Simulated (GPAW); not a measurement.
Two runs on CO2 (P4_2/mnm).

```xyz
6
Lattice="4.2272 0.0000 0.0000 0.0000 4.2272 0.0000 0.0000 0.0000 4.6878" Properties=species:S:1:pos:R:3 pbc="T T T"
C     2.1136    2.1136    2.3439
C     0.0000    0.0000    0.0000
O     1.2886    2.9386    2.3439
O     2.9386    1.2886    2.3439
O     0.8250    0.8250    0.0000
O     3.4022    3.4022    0.0000
```

The cell and positions are those that the Materials Project relaxed with its own functionals (PBE, PBE+U or r2SCAN), kept fixed.

The first (GPAW, G0W0 on LDA, PAW, 2×2×2 mesh, 131 bands, screening to 78 eV, Godby-Needs plasmon pole) moved the gap on the mesh from 6.29 eV to 9.94 eV.

**Question.** What gap does the second give (GPAW, one-shot HSE06 on LDA, PAW, 2×2×2 mesh, static)?

8.49 eV, that is −1.45 eV from the first. A hybrid holds a fixed share of exchange, and no screening is computed.

The 2×2×2 mesh is coarse for this cell, which bears on the long-range parts of exchange and screening.

Measured cost of this study's runs, whether or not they are used above (GPAW, CO2, 6 atoms, cutoff 600 eV), all on 4 MPI ranks of Arm Neoverse V2, shared host:

| run | level | k-mesh | bands | screening cutoff | frequencies | wall time |
| --- | --- | --- | --- | --- | --- | --- |
| SCF | LDA | 6×6×6 | – | – | – | 16 s |
| states at fixed density | LDA | 2×2×2 | 291 | – | – | 44 s |
| G0W0 | LDA | 2×2×2 | 131 | 78 eV | plasmon pole | 11 s |
| hybrid levels | HSE06 on LDA | 2×2×2 | – | – | – | 2.4 s |

Each time is that of one step. Some steps read the files of earlier runs, which need not all be listed here.

[Paths, hosts, dates, memory and timing lines, banners, echoed tables and standing remarks are left out of the program output.]

[Logs are printed without paths, hosts, clocks, repeated set-up lines and the standing remarks that a program may print on its own settings, such as how far it seeks lower states.]

[Runs of the session that timed out or met a known fault of the program may be left out.]

[Hosts, paths, dates, database ids (printed as entryN), source tags and the programs' standing remarks are cut or masked in the printed files.]
